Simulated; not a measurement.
## Fe2CoSe4: which magnetic order is lowest: cost of one run

PBEsol; plane-wave spin-polarised DFT, collinear, default PAW files, self-consistent single point. The cell holds 14 atoms.

This order needs a doubled cell of 14 atoms.

input.yaml

```yaml
crystal:
  lattice:
    - [6.097384, -1.736926, 0.0]
    - [6.097384, 1.736926, 0.0]
    - [-5.542874, 0.0, 10.840882]
  atoms:
    - { symbol: Fe, position: [0.741167, 0.741167, 0.346936], spin: 4.0 }
    - { symbol: Fe, position: [0.741167, 0.741167, 0.846936], spin: -4.0 }
    - { symbol: Fe, position: [0.258833, 0.258833, 0.153064], spin: -4.0 }
[... 5 atom lines left out ...]
    - { symbol: Se, position: [0.364346, 0.364346, 0.0105755] }
    - { symbol: Se, position: [0.364346, 0.364346, 0.5105755] }
    - { symbol: Se, position: [0.89307, 0.89307, 0.2777415] }
    - { symbol: Se, position: [0.89307, 0.89307, 0.7777415] }
    - { symbol: Se, position: [0.10693, 0.10693, 0.2222585] }
    - { symbol: Se, position: [0.10693, 0.10693, 0.7222585] }
magnetization:
  spin_polarized: true
kpoints:
  mp_grid: { grid: [8, 8, 3] }
hamiltonian:
  xc: pbesol
scf:
  occupations: { method: fermi_dirac, width: 0.1 }
checkpoint:
  write: ground.run
  compress: false
  write_wavefunctions: false
  write_every: 100000
```

The run is started by

```console
$ dft run input.yaml --threads 4 --pin off --max-ram 8192MiB --backend cpu --events-out ev --progress --plain --runs-dir out
```

The cutoff in use is 420 eV. For reference, a run of the same kind (7 atoms, 114 k-points, 75 bands, 2,239 plane waves and two spins; 18 SCF cycles) took 39 s and 1.6 GiB on the same hardware.

In doubt: warnings of the run leave room for a lower electronic state (in some of the runs), so energies may not be the lowest and differences between runs may mislead.

Q: Estimate wall time and peak memory on 4 threads of Intel Xeon 6975P-C (Granite Rapids), shared host.

A cutoff of 420 eV is a sphere of radius 10.5 Å⁻¹, so a cell of 230 Å³ holds about V·G³/6π² = 4,488 plane waves. Symmetry cuts the 8×8×3 mesh from 192 to 57 points. The run has 57 k-points, 149 bands, 4,517 plane waves and two spins. Taking the work of a cycle as k-points × spins × bands × plane waves, that is 2 times the reference, or 78 s at the reference's 18 cycles. The run needed 40 SCF cycles, which makes it about 2.9 min. One copy of the wavefunctions takes 1.1 GiB at 16 bytes a coefficient, against 0.57 GiB in the reference; grids, projectors and work arrays come on top. Measured: about 3.2 min, with a peak of 3 GiB. The estimate holds within 25 %.

[Logs and program files are shortened in this print: banners, set-up blocks, solver, clock and traceback lines can be left out without a mark of their own.]

[Logs are printed without paths, hosts, clocks, repeated set-up lines and the standing remarks that a program may print on its own settings, such as how far it seeks lower states.]

[Hosts, paths, dates, database ids (printed as entryN), source tags and the programs' standing remarks are cut or masked in the printed files.]

[Where a cell is said to come from a database of computed structures, the database is the Materials Project.]
